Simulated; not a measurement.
# RbClO3: valence-band photoemission

What would valence photoemission of RbClO3 look like, and what sets its shape?

Method: DFT, PBEsol, plane-wave PAW, default files, scalar-relativistic, in the first sound run; inputs show where later runs differ.

This is a report of a sequence of runs, with most program output left out.

### Step 1. The starting structure

The structure is trigonal, space group R3m (No. 160). The conventional cell has a = 6.092 Å, b = 6.092 Å, c = 8.173 Å, α = 90.00°, β = 90.00°, γ = 120.00°. Nearest to Rb lie 12 O at 3.07 to 3.53 Å. Nearest to Cl lie 3 O at 1.48 Å. Nearest to O lie 2 Cl at 1.48 to 3.05 Å and 4 Rb at 3.07 to 3.53 Å. Farther neighbours and most contacts between anions are not listed.

### Step 2. The base run

The base run gives the projected DOS, from which the spectra are built. The DOS is taken on a denser mesh than the density.

The input, input.yaml:

```yaml
crystal:
  lattice:
    - [3.046, 1.75860892, 2.7243333333]
    - [-3.046, 1.75860892, 2.7243333333]
    - [0.0, -3.5172178399, 2.7243333333]
  atoms:
    - { symbol: Rb, position: [0.0, 0.0, 0.0] }
    - { symbol: Cl, position: [0.4668, 0.4668, 0.4668] }
    - { symbol: O, position: [0.1389, 0.5277, 0.5277] }
    - { symbol: O, position: [0.5277, 0.5277, 0.1389] }
    - { symbol: O, position: [0.5277, 0.1389, 0.5277] }
kpoints:
  mp_grid: { grid: [6, 6, 6] }
  band_path:
    path:
      - [[0.0, 0.0, 0.0], [0.5, 0.5, 0.5], [0.555537, 0.444463, 0.5]]
      - [[0.5, -0.444463, 0.444463], [0.5, 0.0, 0.0], [0.0, 0.0, 0.0], [0.472232, -0.472232, 0.0]]
      - [[0.527768, 0.0, 0.472232], [0.5, 0.0, 0.5], [0.0, 0.0, 0.0]]
    npoints: 12
scf:
  occupations: { method: fermi_dirac, width: 0.02 }
  n_extra_bands: 14
hamiltonian:
  xc: pbesol
  pseudopotentials: { kind: paw }
output:
  forces: true
  stress: true
  dos:
    projected: true
    de: 0.05
    e_range: [-28, 12]
    nscf_kmesh: { grid: [10, 10, 10] }
  fatbands: true
  write_density: true
  write_potential: true
  elf: true
  volumetric_format: npy
```

On the command line:

```sh
dft run input.yaml --threads 2 --pin off --max-ram 4096MiB --backend cpu --events-out ev --progress --plain --runs-dir out
```

The job ended after 24 s (2 threads of Arm Neoverse V2, shared host; peak memory 0.44 GiB).

Numbers from this step:

* free energy: -5956.6713 eV
* Fermi energy: 5.740 eV
* symmetry operations: 6
* pressure: 2.740 GPa
* gap on the k-mesh: 5.343 eV
* zero of energy: valence-band maximum
* share of occupied states in no projected shell: 0.0154 of the occupied states in the window
* gap on the path: 5.343 eV
* least direct gap on the path: 5.343 eV
* valence top on path: 0 eV

Electronic bands along the path, in eV, zero at the valence-band maximum; v1 is the highest filled band, c1 the lowest empty one:

| point | v4 | v3 | v2 | v1 | c1 | c2 |
| --- | --- | --- | --- | --- | --- | --- |
| Γ | -1.59 | -1.59 | -0.62 | -0.62 | 5.90 | 7.29 |
| halfway | -1.49 | -1.49 | -0.48 | -0.42 | 6.26 | 6.26 |
| T | -1.33 | -1.33 | -0.34 | 0.00 | 5.34 | 5.34 |
| halfway | -1.33 | -1.33 | -0.34 | 0.00 | 5.35 | 5.35 |
| H2 | -1.34 | -1.34 | -0.35 | -0.01 | 5.38 | 5.38 |
| jump to H0 | -1.34 | -1.34 | -0.35 | -0.01 | 5.38 | 5.38 |
| halfway | -1.58 | -1.46 | -0.56 | -0.19 | 5.81 | 6.26 |
| L | -1.71 | -1.67 | -0.69 | -0.41 | 6.07 | 7.22 |
| halfway | -1.69 | -1.65 | -0.65 | -0.48 | 6.37 | 6.86 |
| Γ | -1.59 | -1.59 | -0.62 | -0.62 | 5.90 | 7.29 |
| halfway | -1.74 | -1.59 | -0.66 | -0.35 | 6.39 | 6.88 |
| S0 | -1.55 | -1.40 | -0.51 | -0.23 | 5.72 | 5.89 |
| jump to S2 | -1.55 | -1.40 | -0.51 | -0.23 | 5.72 | 5.89 |
| halfway | -1.55 | -1.39 | -0.50 | -0.24 | 5.72 | 5.88 |
| F | -1.55 | -1.39 | -0.50 | -0.24 | 5.71 | 5.88 |
| halfway | -1.71 | -1.48 | -0.58 | -0.42 | 6.37 | 6.47 |
| Γ | -1.59 | -1.59 | -0.62 | -0.62 | 5.90 | 7.29 |

Of the projections kept (Rb s, Rb p, Cl s, Cl p, O s, O p, not projected), the largest for each band there; the rest of the weight can lie on other orbitals:

| point | v4 | v3 | v2 | v1 | c1 | c2 |
| --- | --- | --- | --- | --- | --- | --- |
| Γ | O p 0.95 | O p 0.95 | O p 0.99 | O p 0.73 | Rb s 0.61 | Cl p 0.43 |
| T | O p 0.93 | O p 0.93 | O p 1.00 | O p 0.67 | Cl p 0.45 | Cl p 0.45 |
| H2 | O p 0.93 | O p 0.93 | O p 1.00 | O p 0.68 | Cl p 0.45 | Cl p 0.44 |
| H0 | O p 0.93 | O p 0.93 | O p 1.00 | O p 0.68 | Cl p 0.45 | Cl p 0.44 |
| L | O p 0.95 | O p 0.91 | O p 0.99 | O p 0.72 | Cl p 0.40 | Cl p 0.42 |
| Γ | O p 0.95 | O p 0.95 | O p 0.99 | O p 0.73 | Rb s 0.61 | Cl p 0.43 |

The DOS has structure finer than the step of the table below, so its rows give means over 2 eV, whole bins alone (the curve runs from -25.3 to 14.2 eV). Peaks (eV: height): total -24.6: 17.8, -24.2: 20, -19.3: 33.5, -8.5: 22.7; O 2p -6.3: 5.69, -2.9: 10.3, -1.6: 12.3, -0.6: 9.77; Rb 4p -8.5: 20.4; Cl 3p -19.3: 8.66, -7.1: 4.33, -6.3: 2.57, 6.0: 1.66; O 2s -24.6: 6.14, -19.3: 22.5.

* holds the states left over by the projection beside any projected weight of its own. Table of DOS by E, zero at the valence-band maximum; means over each step; 7 of 9 lines; values in states/eV/cell:

| E (eV) | total | O 2p | Rb 4p | Cl 3p | O 2s | Cl 3s | Rb 5p* |
| --- | --- | --- | --- | --- | --- | --- | --- |
| -24 | 2.00 | 0.137 | 2.2e-4 | 0.0350 | 0.349 | 0.454 | 0 |
| -22 | 0 | 0 | 0 | 0 | 0 | 0 | 0 |
| -20 | 2.00 | 0.104 | 8.1e-4 | 0.513 | 1.35 | 4.7e-5 | 0 |
| -18 | 0 | 0 | 0 | 0 | 0 | 0 | 0 |
| -16 | 0 | 0 | 0 | 0 | 0 | 0 | 0 |
| -14 | 0 | 0 | 0 | 0 | 0 | 0 | 0 |
| -12 | 0.00371 | 6.6e-4 | 2.2e-5 | 5.3e-4 | 0.00165 | 8.4e-4 | 1.3e-5 |
| -10 | 0.996 | 0.168 | 0.0219 | 0.109 | 0.444 | 0.235 | 0.00365 |
| -8 | 3.70 | 0.379 | 2.87 | 0.300 | 0.108 | 0.00983 | 0.0119 |
| -6 | 2.30 | 1.13 | 0.0232 | 0.588 | 0.472 | 0.00687 | 0.0690 |
| -4 | 0.581 | 0.535 | 0 | 0.00206 | 1.0e-3 | 1.5e-4 | 0.0300 |
| -2 | 3.42 | 3.18 | 0 | 0.0471 | 0.00738 | 0.00319 | 0.155 |
| 0 | 2.00 | 1.71 | 0 | 0.126 | 0.00216 | 0.0800 | 0.0665 |
| 2 | 0 | 0 | 0 | 0 | 0 | 0 | 0 |
| 4 | 0 | 0 | 0 | 0 | 0 | 0 | 0 |
| 6 | 2.09 | 0.662 | 0 | 0.781 | 0.138 | 0.0287 | 0.329 |
| 8 | 2.93 | 0.496 | 0 | 0.285 | 0.0558 | 0.125 | 1.48 |
| 10 | 3.93 | 0.122 | 0 | 0.0544 | 0.00879 | 0.0285 | 3.56 |
| 12 | 1.60 | 0.0295 | 0 | 0.0114 | 0.00338 | 0.00715 | 1.52 |

This run's widths, added to any smearing of the DOS itself: Gaussian 0.3 eV, Lorentzian 0.2 eV. Intensity against binding energy, zero at the valence-band maximum; values in % of the maximum within 13 eV:

| binding energy (eV) | 60 eV | 1253.6 eV | 1486.7 eV | 5414.7 eV |
| --- | --- | --- | --- | --- |
| -1 | 1.42 | 0.132 | 0.119 | 0.0893 |
| 0 | 21.6 | 2.36 | 2.13 | 1.71 |
| 1 | 19.7 | 0.908 | 0.756 | 0.361 |
| 2 | 20.0 | 0.836 | 0.685 | 0.277 |
| 3 | 85.9 | 2.97 | 2.37 | 0.751 |
| 4 | 2.61 | 0.280 | 0.255 | 0.183 |
| 5 | 1.56 | 0.436 | 0.407 | 0.315 |
| 6 | 11.7 | 3.31 | 2.99 | 1.90 |
| 7 | 40.0 | 14.7 | 13.5 | 9.15 |
| 8 | 5.05 | 18.6 | 18.6 | 18.4 |
| 9 | 2.26 | 7.37 | 7.35 | 7.29 |
| 10 | 1.94 | 2.15 | 2.07 | 1.93 |
| 11 | 8.99 | 7.72 | 7.30 | 6.50 |
| 12 | 0.475 | 0.452 | 0.434 | 0.402 |
| 13 | 0.236 | 0.219 | 0.212 | 0.199 |
| 14 | 0.172 | 0.155 | 0.149 | 0.141 |
| 15 | 0.154 | 0.137 | 0.131 | 0.122 |
| 16 | 0.170 | 0.151 | 0.143 | 0.129 |
| 17 | 0.250 | 0.224 | 0.210 | 0.176 |
| 18 | 0.639 | 0.572 | 0.527 | 0.391 |
| 19 | 17.2 | 15.2 | 13.8 | 9.14 |
| 20 | 2.06 | 1.85 | 1.69 | 1.19 |
| 21 | 0.399 | 0.417 | 0.394 | 0.397 |
| 22 | 0.249 | 0.366 | 0.363 | 0.521 |
| 23 | 0.366 | 0.827 | 0.846 | 1.48 |
| 24 | 5.36 | 23.8 | 25.0 | 50.3 |
| 25 | 4.43 | 6.09 | 6.03 | 8.05 |

Maxima picked by a test of local sharpness, so broad peaks and shoulders can be missing; peaks within 0.45 eV of a curve's cut are left out. Valence peaks, by row:

| photon energy (eV) | binding energy (eV) | height (% of the maximum within 13 eV) | main shell | its share (%) |
| --- | --- | --- | --- | --- |
| 60 | 24.57 | 26.41 | O 2s | 38.41 |
| 60 | 19.27 | 52.11 | O 2s | 77.59 |
| 60 | 10.67 | 23.5 | O 2s | 47.02 |
| 60 | 8.425 | 21.9 | Rb 4p | 63.86 |
| 60 | 6.475 | 58.55 | O 2p | 76.8 |
| 60 | 2.925 | 92.12 | O 2p | 99.75 |
| 60 | 1.575 | 100 | O 2p | 99.37 |
| 60 | 0.4746 | 79.16 | O 2p | 98 |
| 1254 | 24.22 | 51.38 | Rb 4s | 89.66 |
| 1254 | 19.27 | 45.88 | O 2s | 86.94 |
| 1254 | 10.67 | 20.31 | O 2s | 53.68 |
| 1254 | 8.425 | 100 | Rb 4p | 98.23 |
| 1254 | 6.475 | 15.86 | O 2s | 58.67 |
| 1254 | 0.3246 | 5.739 | Cl 3s | 42.5 |
| 1487 | 24.22 | 53.84 | Rb 4s | 90.48 |
| 1487 | 19.27 | 41.79 | O 2s | 87.73 |
| 1487 | 10.67 | 19.22 | O 2s | 52.13 |
| 1487 | 8.425 | 100 | Rb 4p | 98.42 |
| 1487 | 6.525 | 14.2 | O 2s | 59.55 |
| 1487 | 0.3246 | 5.12 | Cl 3s | 47.61 |
| 5415 | 24.22 | 107.4 | Rb 4s | 95.08 |
| 5415 | 19.27 | 27.48 | O 2s | 93.04 |
| 5415 | 10.67 | 17.19 | Cl 3s | 50.43 |
| 5415 | 8.425 | 100 | Rb 4p | 98.95 |
| 5415 | 7.025 | 9.182 | Rb 4p | 45.52 |

The intensity has structure finer than the step of the table below, so its rows give means over 1 eV, whole bins alone (the curve runs from -25.3 to 1.40 eV). Peaks (eV: height): Cl K-beta -19.3: 93.3, -10.7: 19.6, -6.7: 100.0, -0.3: 22.3; Cl K-beta, E along x -19.3: 140, -6.5: 85.5; Cl K-beta, E along y -19.3: 140, -6.5: 85.5; Cl K-beta, E along z -10.7: 56.4, -7.0: 178, -0.3: 64.4; Cl L2,3 -24.6: 98.2, -10.7: 34.8, -0.3: 12.9.

Shapes are the site's partial DOS without matrix elements, which overweights lines from ligand s bands. Intensity against emission energy less the core level's binding energy, zero at the valence-band maximum; means over each step; 7 of 9 lines; values in % of the unpolarised maximum:

| emission energy less the core level's binding energy (eV) | Cl K-beta | Cl K-beta, E along x | Cl K-beta, E along y | Cl K-beta, E along z | Cl L2,3 | O K | O K, E along x |
| --- | --- | --- | --- | --- | --- | --- | --- |
| -24 | 2.78 | 0.864 | 0.864 | 6.62 | 7.92 | 1.08 | 1.42 |
| -23 | 1.15 | 1.20 | 1.20 | 1.04 | 0.209 | 0.0607 | 0.0754 |
| -22 | 1.64 | 2.21 | 2.21 | 0.513 | 0.0744 | 0.0391 | 0.0459 |
| -21 | 3.90 | 5.65 | 5.65 | 0.398 | 0.0394 | 0.0505 | 0.0586 |
| -20 | 24.4 | 36.4 | 36.4 | 0.432 | 0.0258 | 0.375 | 0.452 |
| -19 | 56.1 | 83.9 | 83.9 | 0.537 | 0.0220 | 2.40 | 2.91 |
| -18 | 7.11 | 10.4 | 10.4 | 0.451 | 0.0158 | 0.0789 | 0.0909 |
| -17 | 2.29 | 3.18 | 3.18 | 0.522 | 0.0147 | 0.0450 | 0.0486 |
| -16 | 1.29 | 1.61 | 1.61 | 0.651 | 0.0155 | 0.0429 | 0.0448 |
| -15 | 0.982 | 1.04 | 1.04 | 0.867 | 0.0189 | 0.0481 | 0.0494 |
| -14 | 0.955 | 0.802 | 0.802 | 1.26 | 0.0275 | 0.0594 | 0.0604 |
| -13 | 1.20 | 0.723 | 0.723 | 2.15 | 0.0519 | 0.0825 | 0.0827 |
| -12 | 2.37 | 0.768 | 0.768 | 5.57 | 0.173 | 0.159 | 0.154 |
| -11 | 12.6 | 1.06 | 1.06 | 35.7 | 13.4 | 3.49 | 3.12 |
| -10 | 8.01 | 1.48 | 1.48 | 21.1 | 3.59 | 1.20 | 1.15 |
| -9 | 8.17 | 3.41 | 3.41 | 17.7 | 0.283 | 1.47 | 1.62 |
| -8 | 18.7 | 9.00 | 9.00 | 38.0 | 0.386 | 2.57 | 2.91 |
| -7 | 82.3 | 53.0 | 53.0 | 141 | 0.463 | 22.7 | 25.7 |
| -6 | 46.4 | 42.6 | 42.6 | 54.0 | 0.264 | 14.2 | 17.1 |
| -5 | 7.06 | 5.86 | 5.86 | 9.47 | 0.0179 | 0.931 | 1.01 |
| -4 | 3.02 | 2.37 | 2.37 | 4.31 | 0.0157 | 2.01 | 2.12 |
| -3 | 2.91 | 2.54 | 2.54 | 3.64 | 0.0470 | 45.9 | 50.0 |
| -2 | 5.60 | 5.79 | 5.79 | 5.20 | 0.195 | 33.1 | 25.0 |
| -1 | 9.95 | 4.91 | 4.91 | 20.0 | 0.849 | 39.4 | 39.0 |
| 0 | 14.4 | 0.999 | 0.999 | 41.2 | 4.97 | 25.4 | 15.8 |

Valence density in the ac plane of the conventional cell at fractional y = 0.000, with atoms of Rb and Cl within 0.2 Å of it. It is the smooth field of the valence electrons, not physical close to the nuclei.

Ten even steps from '_' (0.0 e/Å³) to '@' (3.7 e/Å³), each cell a mean:
```
==++::__________..__________..==++
==--..________________________::==
....____________________________..
__________________________________
__________________________________
__________________________________
__________________________________
__________________________________
..________________________________
--::__________________________..--
====..______________________..--==
..----....________________..::==::
--==----..______________..::--==--
::::::::..______________..::::::::
____....__________________....____
__________________________________
__________________________________
__________________________________
______________..::..______________
::..__________--##++..________..::
++==::______..==@@##::______..--++
--++--________::++==..______..====
```
Columns run along a (6.1 Å), rows up along c (8.2 Å), edges of the conventional cell, whose origin can differ from the input's. Atoms in or near the plane, at fractional coordinates: Rb at (0.00, 0.00), Cl at (0.00, 0.47).

Electrostatic potential energy in the ac plane of the conventional cell at fractional y = 0.000, with atoms of Rb and Cl within 0.2 Å of it. With pseudopotentials it is smooth inside the atoms' cores, unlike the true potential.

Ten even steps from '_' (-54 eV) to '@' (9 eV), each cell a mean:
```
____++%%@@@@@@@@@@@@@@@@@@@@##::__
..==##@@@@@@@@@@@@@@@@@@@@@@%%**::
##%%@@@@@@@@@@@@@@@@@@@@@@@@@@%%##
@@@@@@@@@@@@@@@@@@@@@@@@@@@@@@@@@@
@@@@@@@@@@@@@@@@@@@@@@@@@@@@@@@@@@
@@@@@@@@@@@@@@@@@@@@@@@@@@@@@@@@@@
@@@@@@@@@@@@@@@@@@@@@@@@@@@@@@@@@@
@@@@@@@@@@@@@@@@@@@@@@@@@@@@@@@@@@
@@@@@@@@@@@@@@@@@@@@@@@@@@@@@@@@@@
++##%%@@@@@@@@@@@@@@@@@@@@@@@@%%**
..--##@@@@@@@@@@@@@@@@@@@@@@%%==..
__..++%%@@@@@@@@@@@@@@@@@@@@##--__
__::**##@@@@@@@@@@@@@@@@@@%%##==..
==**%%##@@@@@@@@@@@@@@@@@@%%####++
%%@@@@@@@@@@@@@@@@@@@@@@@@@@@@@@%%
@@@@@@@@@@@@@@@@@@@@@@@@@@@@@@@@@@
@@@@@@@@@@@@@@@@@@@@@@@@@@@@@@@@@@
@@@@@@@@@@@@@@@@@@@@@@@@@@@@@@@@@@
%%@@@@@@@@@@@@@@%%@@@@@@@@@@@@@@%%
++##%%@@@@@@@@##==++@@@@@@@@@@##**
__::**%%@@@@@@**--==%%@@@@@@%%==__
____++%%@@@@@@%%++**@@@@@@@@##..__
```
Columns run along a (6.1 Å; values clipped at the 3rd and 97th percentile), rows up along c (8.2 Å), edges of the conventional cell, whose origin can differ from the input's. Atoms in or near the plane, at fractional coordinates: Rb at (0.00, 0.00), Cl at (0.00, 0.47).

ELF in the ac plane of the conventional cell at fractional y = 0.000, with atoms of Rb and Cl within 0.2 Å of it. It is the smooth field of the valence electrons, not physical close to the nuclei.

Values, 12 rows by 16 columns, each cell a mean:
```
0.57 0.80 0.80 0.39 0.03 0.10 0.33 0.49 0.52 0.42 0.19 0.03 0.17 0.67 0.84 0.67
0.69 0.56 0.28 0.07 0.08 0.10 0.05 0.03 0.03 0.04 0.08 0.10 0.06 0.16 0.45 0.65
0.06 0.03 0.04 0.23 0.49 0.49 0.26 0.06 0.03 0.15 0.40 0.52 0.36 0.10 0.02 0.05
0.10 0.04 0.04 0.21 0.44 0.44 0.22 0.05 0.03 0.12 0.36 0.48 0.32 0.09 0.03 0.07
0.83 0.61 0.20 0.04 0.07 0.09 0.05 0.02 0.01 0.03 0.07 0.09 0.05 0.09 0.42 0.77
0.91 0.83 0.50 0.20 0.17 0.10 0.03 0.01 0.01 0.01 0.06 0.15 0.18 0.32 0.72 0.89
0.46 0.63 0.61 0.62 0.68 0.50 0.14 0.01 0.01 0.05 0.33 0.64 0.66 0.60 0.65 0.54
0.45 0.46 0.57 0.74 0.75 0.46 0.10 0.01 0.01 0.03 0.27 0.67 0.77 0.65 0.50 0.45
0.07 0.11 0.28 0.44 0.35 0.12 0.02 0.02 0.02 0.02 0.05 0.24 0.44 0.37 0.17 0.07
0.13 0.09 0.05 0.03 0.03 0.10 0.26 0.38 0.40 0.32 0.16 0.04 0.03 0.04 0.07 0.12
0.79 0.73 0.50 0.12 0.06 0.45 0.77 0.84 0.84 0.82 0.64 0.19 0.04 0.32 0.65 0.78
0.39 0.75 0.83 0.41 0.06 0.41 0.79 0.83 0.81 0.83 0.63 0.14 0.17 0.71 0.84 0.54
```
Columns run along a (6.1 Å), rows up along c (8.2 Å), edges of the conventional cell, whose origin can differ from the input's. Atoms in or near the plane, at fractional coordinates: Rb at (0.00, 0.00), Cl at (0.00, 0.47).

The spectra weight each projected shell by its atomic cross section (Dirac–Hartree–Slater) and angular factor, for unpolarised light with the analyser at 90° from the beam. Broadening, on top of any smearing of the DOS itself: a Gaussian of 0.3 eV and a Lorentzian of 0.2 eV plus 0 times the binding energy (full widths), Fermi edge at 20 K. Curves are cut 10 eV under the photon energy, above any shell that the free atom's threshold puts out of reach, or at the lower edge of the window: 25.3 eV at 60 eV, 25.3 eV at 1253.6 eV, 25.3 eV at 1486.7 eV and 25.3 eV at 5414.7 eV. A star in tables and legends marks shells that hold the states left over by the projection (1.5 % of the filled ones), a stand-in for orbitals that the files don't project on. Dipole terms alone, which is rough above 3 keV; no background, satellites or final-state effects.

Share of each shell in the spectrum's area (%), by photon energy:

| shell | 60 eV | 1253.6 eV | 1486.7 eV | 5414.7 eV |
| --- | --- | --- | --- | --- |
| Rb 4s | 1.3 | 15.1 | 16.5 | 32.4 |
| Rb 4p | 2.8 | 37.6 | 38.9 | 36.8 |
| Cl 3s | 2.0 | 9.3 | 9.6 | 11.2 |
| Cl 3p | 3.2 | 6.4 | 5.7 | 1.9 |
| O 2s | 14.2 | 27.0 | 25.6 | 16.8 |
| O 2p | 76.5 | 4.4 | 3.5 | 0.6 |

At this level the gap is 5.34 eV on the path.

[end of part 1 of 2]

[Logs are printed without paths, hosts, clocks, repeated set-up lines and the standing remarks that a program may print on its own settings, such as how far it seeks lower states.]

[Hosts, paths, dates, database ids (printed as entryN), source tags and the programs' standing remarks are cut or masked in the printed files.]

[Maps of the electrostatic potential energy from the program leave out the sawtooth potential of an applied field or a dipole correction, so their vacuum need not be flat; work functions include it.]

[Peak lists hold at most the 14 tallest peaks of each spectrum; further lines can be left out.]
